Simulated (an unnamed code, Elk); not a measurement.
# BaSrNCl (model structure): convergence and level of theory in optics

Aim: to see which settings the spectrum of BaSrNCl (model structure) depends on. The cell was made here by substitution or stacking, whether or not such a phase is known. It was built so: 1 of the 2 Ba atoms of the cell replaced by Sr in the R-3m structure of Ba2NCl. The cell is first relaxed with the unnamed code.

Program: Elk 11.2.3 (patched build). Level of theory: DFT, LDA, all-electron APW+lo, Dirac cores, scalar-relativistic bands, independent-particle optical response without local fields. Results are calculated unless marked as measured.

### Step 1. Starting point

It takes space group R3m (No. 160, trigonal). The conventional cell has a = 4.009 Å, b = 4.009 Å, c = 22.259 Å, α = 90.00°, β = 90.00°, γ = 120.00°. Nearest to Ba lie 3 N at 2.73 Å and 3 Cl at 3.24 Å. Sr has 3 N at 2.73 Å and 3 Cl at 3.24 Å nearest. Cl has 3 Ba at 3.24 Å and 3 Sr at 3.24 Å nearest. N has 3 Sr at 2.73 Å and 3 Ba at 2.73 Å nearest. 1 of the 2 Ba atoms of the cell replaced by Sr in the R-3m structure of Ba2NCl. Farther neighbours and most contacts between anions are not listed.

### Step 2. Relaxation

Spectra hang on bond lengths, so the cell is first brought to its minimum.

This step: DFT, LDA, plane-wave PAW, default files, scalar-relativistic, relaxation (unnamed code).

input.yaml

```yaml
crystal:
  lattice:
    - [2.00445603, 1.15727323, 7.41964472]
    - [-2.00445603, 1.15727323, 7.41964472]
    - [0.0, -2.31454646, 7.41964472]
  atoms:
    - { symbol: Ba, position: [0.23145582, 0.23145582, 0.23145582] }
    - { symbol: Sr, position: [0.76854418, 0.76854418, 0.76854418] }
    - { symbol: Cl, position: [0.0, 0.0, 0.0] }
    - { symbol: "N", position: [0.5, 0.5, 0.5] }
kpoints:
  mp_grid: { grid: [7, 7, 7] }
scf:
  occupations: { method: fermi_dirac, width: 0.05 }
hamiltonian:
  xc: lda
output:
  forces: true
  stress: true
relax:
  f_tol: 0.02
  max_steps: 50
  cell: {}
```

Run with:

```sh
> dft run input.yaml --threads 2 --pin off --max-ram 5120MiB --backend cpu --events-out ev --progress --plain --runs-dir out
```

Numbers of over 12 decimals in the logs are rounded to 6 here.

What it wrote:

```text
[...]
cell:  # Å, volume = 93.9777 Å³
    - [1.939707, 1.119890, 7.210445]
    - [-1.939707, 1.119890, 7.210445]
    - [-1.3844783144840986e-17, -2.239780, 7.210445]
  atoms:
    - { symbol: Ba, position: [0.229492, 0.229492, 0.229492] }
    - { symbol: Sr, position: [0.766868, 0.766868, 0.766868] }
    - { symbol: Cl, position: [0.00766358, 0.00766358, 0.00766358] }
    - { symbol: N, position: [0.495976, 0.495976, 0.495976] }
[key lines of the parts left out:]
SCF converged after 5 iterations
Free energy (F): -10647.837580 eV
Fermi energy:    8.920718 eV
P = ⅓ Tr σ = 0.0023 GPa (0.023 kbar)
```

The job ended after 34 s (2 threads of Arm Neoverse V2, shared host; peak memory 0.39 GiB).

Relaxation path:

```csv
step,energy less that of the first step (eV),largest force component (eV/Å),pressure (GPa),volume (Å³)
1,0.0000,0.5586,-4.19,103.27
2,0.1532,2.3926,3.82,92.09
3,-0.1699,0.3629,-2.33,98.12
4,-0.2166,0.0760,0.98,92.65
5,-0.2193,0.0264,-0.20,94.41
6,-0.2214,0.0195,0.02,94.10
7*,-0.2167,0.0198,-0.06,94.10
8,-0.2169,0.0056,0.00,93.98
9*,-0.2168,0.0056,0.00,93.98
```

Relaxation steps marked * repeat the geometry before them on a plane-wave basis chosen anew for their cell, so energy and pressure can jump there. Relaxation step 2 was tried and not accepted.

Forces are held to the 6 operations that the run works with; a distortion that breaks them can't arise in this run.

```
conventional cell, symmetrised  before   after  change
                         a (Å)   4.009   3.879  -3.2 %
                         b (Å)   4.009   3.879  -3.2 %
                         c (Å)  22.259  21.631  -2.8 %
              volume (Å³/atom)   25.82   23.49  -9.0 %
```

The atoms that moved most (Å, as changes of fractional coordinates times the final cell):

```
atom     dx     dy      dz  length
 Cl3  0.000  0.000   0.166   0.166
  N4  0.000  0.000  -0.087   0.087
 Ba1  0.000  0.000  -0.042   0.042
 Sr2  0.000  0.000  -0.036   0.036
```

The relaxation ends with a largest force component of 0.0056 eV/Å and a pressure of 0.00 GPa.

### Step 3. Ground state

First the ground state: is it a metal or has it a gap?

This step: DFT, LDA, all-electron APW+lo, Dirac cores, scalar-relativistic bands, ground state (Elk 11.2.3 (patched build)).

elk.in

```
tasks
  0
  120

xctype
  3

nempty
  8

lorbcnd
  .true.

rgkmax
  7.0

swidth
  0.0018375

maxscl
  100

epsengy
  1e-05

sppath
  './'

avec
  3.6655146333 2.1162858602 13.6257657366
  -3.6655146333 2.1162858602 13.6257657366
  0.0000000000 -4.2325717205 13.6257657366

atoms
  4
  'Ba.in'
  1
  0.2294922583 0.2294922583 0.2294922583   0.000 0.000 0.000
  'Sr.in'
  1
  0.7668683198 0.7668683198 0.7668683198   0.000 0.000 0.000
  'Cl.in'
  1
  0.0076635765 0.0076635765 0.0076635765   0.000 0.000 0.000
  'N.in'
  1
  0.4959758454 0.4959758454 0.4959758454   0.000 0.000 0.000

ngridk
  6 6 6

vkloff
  0.0500 0.1500 0.2500
```

Run with:

```sh
> OMP_NUM_THREADS=2 elk
```

What it wrote:

```text
┌─────────────────────────┐
│ Elk code version 11.2.3 │
└─────────────────────────┘

All units are atomic (Hartree, Bohr, etc.)

┌─────────────────────────────────────────────────┐
│ Ground-state run starting from atomic densities │
└─────────────────────────────────────────────────┘

Lattice vectors :
   3.665514633       2.116285860       13.62576574
  -3.665514633       2.116285860       13.62576574
   0.000000000      -4.232571721       13.62576574

Reciprocal lattice vectors :
  0.8570672792      0.4948280244      0.1537084332
[...]
interstitial                :    6.064133470
 muffin-tins (core leakage)
  species : 1 (Ba)
[...]
species : 2 (Sr)
[...]
species : 3 (Cl)
   atom 1                    :    15.66948879     (  0.7725014287E-05)
  species : 4 (N)
   atom 1                    :    6.337940577     ( -0.4231680268E-05)
 total in muffin-tins        :    111.9358665
 total calculated charge     :    117.9988528
 total charge                :    118.0000000
 error                       :   0.1147180140E-02

┌──────────────────────────────┐
│ Self-consistent loop stopped │
└──────────────────────────────┘

Wrote STATE.OUT
[key lines of the parts left out:]
total energy                :     -11824.108072843
```

Read-outs, printed or worked out from the files:

```
total energy           : -11824 Ha
Fermi energy           : 6.424 eV
DOS at the Fermi level : 7.21e-6 states/eV/cell
gap on the k-mesh      : 1.343 eV
direct gap on the mesh : 1.351 eV
```

There is a gap, 1.34 eV on this mesh (points off the mesh can give less), so no carriers' term is needed.

### Step 4. Independent particles

The spectrum is a sum over vertical transitions between filled and empty bands at the fixed density, so many empty bands are needed.

This step: DFT, LDA, all-electron APW+lo, Dirac cores, scalar-relativistic bands, independent-particle optical response without local fields (Elk 11.2.3 (patched build)).

Edit elk.in of step 3 so:

```diff
@@ -1,4 +1,7 @@
 tasks
-  0
-  120
+  121
+
+optcomp
+  1 1
+  3 3
 
@@ -17,9 +20,7 @@
 swidth
-  0.0018375
+  0.0073499
 
-maxscl
-  100
-
-epsengy
-  1e-05
+wplot
+  400 100 0
+  0.0 0.73499
```

Run with:

```sh
> OMP_NUM_THREADS=2 elk
```

What it wrote:

```text
┌─────────────────────────────────┐
│ Elk code version 11.2.3 started │
└─────────────────────────────────┘

┌────────────────────┐
│ Current task : 121 │
└────────────────────┘

Info(findsymcrys): atomic basis shift (lattice) :
  0.7705077417      0.7705077417      0.7705077417
See GEOMETRY.OUT for new atomic positions

Info(dielectric):
 dielectric tensor written to EPSILON_ij.OUT
 optical conductivity written to SIGMA_ij.OUT
 for components
  i = 1, j = 1
  i = 3, j = 3

┌──────────────────┐
│ Elk code stopped │
└──────────────────┘
```

Read-outs, printed or worked out from the files:

- electronic dielectric constant ε∞, mean over x, y and z (by symmetry where fewer were run): 5.705

The Im ε has structure finer than the step of the table below, so its rows give means over 0.5 eV, whole bins alone (the curve runs from 0 to 17.7 eV). Peaks (eV: height): E ∥ x 3.80: 4.53, 5.05: 4.58, 13.90: 2.01; E ∥ z 3.80: 3.64, 7.05: 4.88, 8.80: 4.93, 17.25: 2.36.

Sum at mesh points, not converged in k; values under the direct gap are tails of Lorentzian lines. The Im ε by photon energy; means over each step:

```
photon energy (eV)   E ∥ x   E ∥ z
               0.5  0.0650  0.0582
               1.0   0.185   0.160
               1.5   0.566   0.447
               2.0    1.32    1.42
               2.5    2.73    2.75
               3.0    3.40    2.81
               3.5    3.79    3.11
               4.0    4.08    3.47
               4.5    4.18    3.53
               5.0    4.43    3.03
               5.5    4.40    3.07
               6.0    3.76    3.52
               6.5    3.51    3.76
               7.0    3.43    4.65
               7.5    3.51    3.84
               8.0    3.21    3.77
               8.5    2.94    4.35
               9.0    3.01    4.70
               9.5    2.86    3.57
              10.0    2.56    2.72
              10.5    2.27    2.68
              11.0    2.24    2.05
              11.5    2.21    1.67
              12.0    1.91    1.35
              12.5    1.49    1.21
              13.0    1.65    1.04
              13.5    1.82    1.07
              14.0    1.92    1.37
              14.5    1.49    1.40
              15.0    1.55    1.37
              15.5    1.63    1.51
              16.0    1.77    1.75
              16.5    1.72    2.05
              17.0    1.60    2.21
```

### Step 5. RPA with local fields

Local fields let the induced charge screen the field inside the cell, which as a rule lowers ε, most along directions where the density is uneven.

This step: DFT, LDA, all-electron APW+lo, Dirac cores, scalar-relativistic bands, RPA, optical limit (Elk 11.2.3 (patched build)).

Edit elk.in of step 4 so:

```diff
@@ -1,3 +1,9 @@
 tasks
-  121
+  320
+
+fxctype
+  1
+
+gmaxrf
+  2
```

Run with:

```sh
> OMP_NUM_THREADS=2 elk
```

What it wrote:

```text
┌─────────────────────────────────┐
│ Elk code version 11.2.3 started │
└─────────────────────────────────┘

┌────────────────────┐
│ Current task : 320 │
└────────────────────┘

Info(findsymcrys): atomic basis shift (lattice) :
  0.7705077417      0.7705077417      0.7705077417
See GEOMETRY.OUT for new atomic positions

Info(tddftlr):
 Dielectric tensor written to EPSILON_TDDFT_ij.OUT
 Inverse written to EPSINV_TDDFT_ij.OUT
 Macroscopic part written to EPSM_TDDFT_ij.OUT
 for components
  i = 1, j = 1
  i = 3, j = 3

 Faraday angle parameters Δδ and Δβ written to FARADAY.OUT
 MOKE Kerr angle written to KERR_TDDFT.OUT
 Magnetic linear dichroism (MLD) spectrum written to MLD.OUT

 Note that the q-vector is zero and therefore the head of the
 tensor is a 3 × 3 matrix and the wings are 3 × ngrf matrices

┌──────────────────┐
│ Elk code stopped │
└──────────────────┘
```

This step gave:

- electronic dielectric constant ε∞, mean over x, y and z (by symmetry where fewer were run): 4.915

The runs together, line E ∥ x. The Im ε, E ∥ x by photon energy; read off at these points:

| photon energy (eV) | base run | RPA with local fields |
| --- | --- | --- |
| 0.00 | 0 | - |
| 0.50 | 0.0635 | 0.0522 |
| 1.00 | 0.173 | 0.140 |
| 1.50 | 0.569 | 0.444 |
| 2.00 | 1.32 | 0.996 |
| 2.50 | 2.79 | 2.20 |
| 3.00 | 3.43 | 2.94 |
| 3.50 | 3.70 | 3.37 |
| 3.80 | 4.53 | 4.22 |
| 4.00 | 3.89 | 3.62 |
| 4.50 | 4.23 | 3.87 |
| 5.00 | 4.54 | 4.16 |
| 5.10 | 4.57 | 4.26 |
| 5.50 | 4.44 | 4.18 |
| 6.00 | 3.69 | 3.50 |
| 6.50 | 3.57 | 3.29 |
| 7.00 | 3.45 | 3.18 |
| 7.50 | 3.55 | 3.16 |
| 8.00 | 3.21 | 2.88 |
| 8.50 | 2.94 | 2.58 |
| 9.00 | 3.01 | 2.61 |
| 9.50 | 2.86 | 2.49 |
| 10.00 | 2.58 | 2.11 |
| 10.50 | 2.26 | 1.75 |
| 11.00 | 2.24 | 1.67 |
| 11.50 | 2.20 | 1.79 |
| 12.00 | 1.92 | 1.80 |
| 12.50 | 1.46 | 1.44 |
| 13.00 | 1.68 | 1.29 |
| 13.50 | 1.80 | 1.25 |
| 13.90 | 2.01 | 1.34 |
| 14.00 | 1.97 | 1.36 |
| 14.50 | 1.46 | 1.14 |
| 15.00 | 1.56 | 1.01 |
| 15.50 | 1.61 | 1.04 |
| 16.00 | 1.75 | 1.05 |
| 16.25 | 1.84 | 1.11 |
| 16.50 | 1.70 | 1.13 |
| 17.00 | 1.59 | 1.11 |
| 17.50 | 1.52 | 1.08 |

ε∞ goes from 5.70 to 4.92.

### Step 6. Broadening, 0.5 eV

Only the lines' width or shape changes, not the transitions.

This step: DFT, LDA, all-electron APW+lo, Dirac cores, scalar-relativistic bands, independent-particle optical response without local fields (Elk 11.2.3 (patched build)).

Edit elk.in of step 5 so:

```diff
@@ -1,9 +1,3 @@
 tasks
-  320
-
-fxctype
-  1
-
-gmaxrf
-  2
+  121
 
@@ -26,3 +20,3 @@
 swidth
-  0.0073499
+  0.0183747
```

Run with:

```sh
> OMP_NUM_THREADS=2 elk
```

What it wrote:

```text
┌─────────────────────────────────┐
│ Elk code version 11.2.3 started │
└─────────────────────────────────┘

┌────────────────────┐
│ Current task : 121 │
└────────────────────┘

Info(findsymcrys): atomic basis shift (lattice) :
  0.7705077417      0.7705077417      0.7705077417
See GEOMETRY.OUT for new atomic positions

Info(dielectric):
 dielectric tensor written to EPSILON_ij.OUT
 optical conductivity written to SIGMA_ij.OUT
 for components
  i = 1, j = 1
  i = 3, j = 3

┌──────────────────┐
│ Elk code stopped │
└──────────────────┘
```

Read-outs, printed or worked out from the files:

| Quantity | Value |
| --- | --- |
| electronic dielectric constant ε∞, mean over x, y and z (by symmetry where fewer were run) | 5.647 |

The Im ε, E ∥ x has structure finer than the step of the table below, so its rows give means over 0.5 eV, whole bins alone (the curve runs from 0 to 17.7 eV). Peaks (eV: height): base run 3.80: 4.53, 5.05: 4.58, 13.90: 2.01; broadening, 0.5 eV 5.15: 4.03.

The runs together, line E ∥ x. The Im ε, E ∥ x by photon energy; means over each step:

```
photon energy (eV)  base run  broadening, 0.5 eV
               0.5    0.0650               0.150
               1.0     0.185               0.371
               1.5     0.566               0.777
               2.0      1.32                1.45
               2.5      2.73                2.37
               3.0      3.40                3.01
               3.5      3.79                3.44
               4.0      4.08                3.73
               4.5      4.18                3.86
               5.0      4.43                4.00
               5.5      4.40                3.95
               6.0      3.76                3.65
               6.5      3.51                3.43
               7.0      3.43                3.33
               7.5      3.51                3.28
               8.0      3.21                3.11
               8.5      2.94                2.93
               9.0      3.01                2.86
               9.5      2.86                2.72
              10.0      2.56                2.50
              10.5      2.27                2.30
              11.0      2.24                2.20
              11.5      2.21                2.11
              12.0      1.91                1.89
              12.5      1.49                1.68
              13.0      1.65                1.68
              13.5      1.82                1.77
              14.0      1.92                1.76
              14.5      1.49                1.60
              15.0      1.55                1.57
              15.5      1.63                1.62
              16.0      1.77                1.67
              16.5      1.72                1.65
              17.0      1.60                1.58
```

ε∞ goes from 5.70 to 5.65.

### Step 7. ALDA kernel

ALDA on top of RPA lets exchange and correlation respond too.

This step: DFT, LDA, all-electron APW+lo, Dirac cores, scalar-relativistic bands, linear-response TDDFT with the ALDA kernel, optical limit (Elk 11.2.3 (patched build)).

Edit elk.in of step 6 so:

```diff
@@ -1,3 +1,9 @@
 tasks
-  121
+  320
+
+fxctype
+  3
+
+gmaxrf
+  2
 
@@ -20,3 +26,3 @@
 swidth
-  0.0183747
+  0.0073499
```

Run with:

```sh
> OMP_NUM_THREADS=2 elk
```

What it wrote:

```text
┌─────────────────────────────────┐
│ Elk code version 11.2.3 started │
└─────────────────────────────────┘

┌────────────────────┐
│ Current task : 320 │
└────────────────────┘

Info(findsymcrys): atomic basis shift (lattice) :
  0.7705077417      0.7705077417      0.7705077417
See GEOMETRY.OUT for new atomic positions

Info(tddftlr):
 Dielectric tensor written to EPSILON_TDDFT_ij.OUT
 Inverse written to EPSINV_TDDFT_ij.OUT
 Macroscopic part written to EPSM_TDDFT_ij.OUT
 for components
  i = 1, j = 1
  i = 3, j = 3

 Faraday angle parameters Δδ and Δβ written to FARADAY.OUT
 MOKE Kerr angle written to KERR_TDDFT.OUT
 Magnetic linear dichroism (MLD) spectrum written to MLD.OUT

 Note that the q-vector is zero and therefore the head of the
 tensor is a 3 × 3 matrix and the wings are 3 × ngrf matrices

┌──────────────────┐
│ Elk code stopped │
└──────────────────┘
```

Read-outs, printed or worked out from the files:

- electronic dielectric constant ε∞, mean over x, y and z (by symmetry where fewer were run): 5.142

The Im ε, E ∥ x has structure finer than the step of the table below, so its rows give means over 1 eV, whole bins alone (the curve runs from 0.0500 to 17.7 eV). Peaks (eV: height): RPA with local fields 3.8: 4.22, 5.1: 4.26; ALDA kernel 3.8: 4.34, 5.1: 4.44.

The runs together, line E ∥ x. Table of Im ε, E ∥ x by photon energy; means over each step:

| photon energy (eV) | RPA with local fields | ALDA kernel |
| --- | --- | --- |
| 1 | 0.178 | 0.196 |
| 2 | 1.08 | 1.22 |
| 3 | 2.88 | 3.11 |
| 4 | 3.79 | 3.94 |
| 5 | 4.01 | 4.19 |
| 6 | 3.65 | 3.74 |
| 7 | 3.15 | 3.33 |
| 8 | 2.87 | 2.96 |
| 9 | 2.60 | 2.61 |
| 10 | 2.08 | 2.12 |
| 11 | 1.71 | 1.84 |
| 12 | 1.71 | 1.75 |
| 13 | 1.30 | 1.34 |
| 14 | 1.29 | 1.37 |
| 15 | 1.03 | 1.10 |
| 16 | 1.07 | 1.21 |
| 17 | 1.11 | 1.24 |

Against “RPA with local fields”: ε∞ goes from 4.92 to 5.14.

[end of part 1 of 2]

[Machine, clock and banner lines and Python warnings are left out of the logs.]

[Logs are printed without paths, hosts, clocks, repeated set-up lines and the standing remarks that a program may print on its own settings, such as how far it seeks lower states.]

[Hosts, paths, dates, database ids (printed as entryN), source tags and the programs' standing remarks are cut or masked in the printed files.]
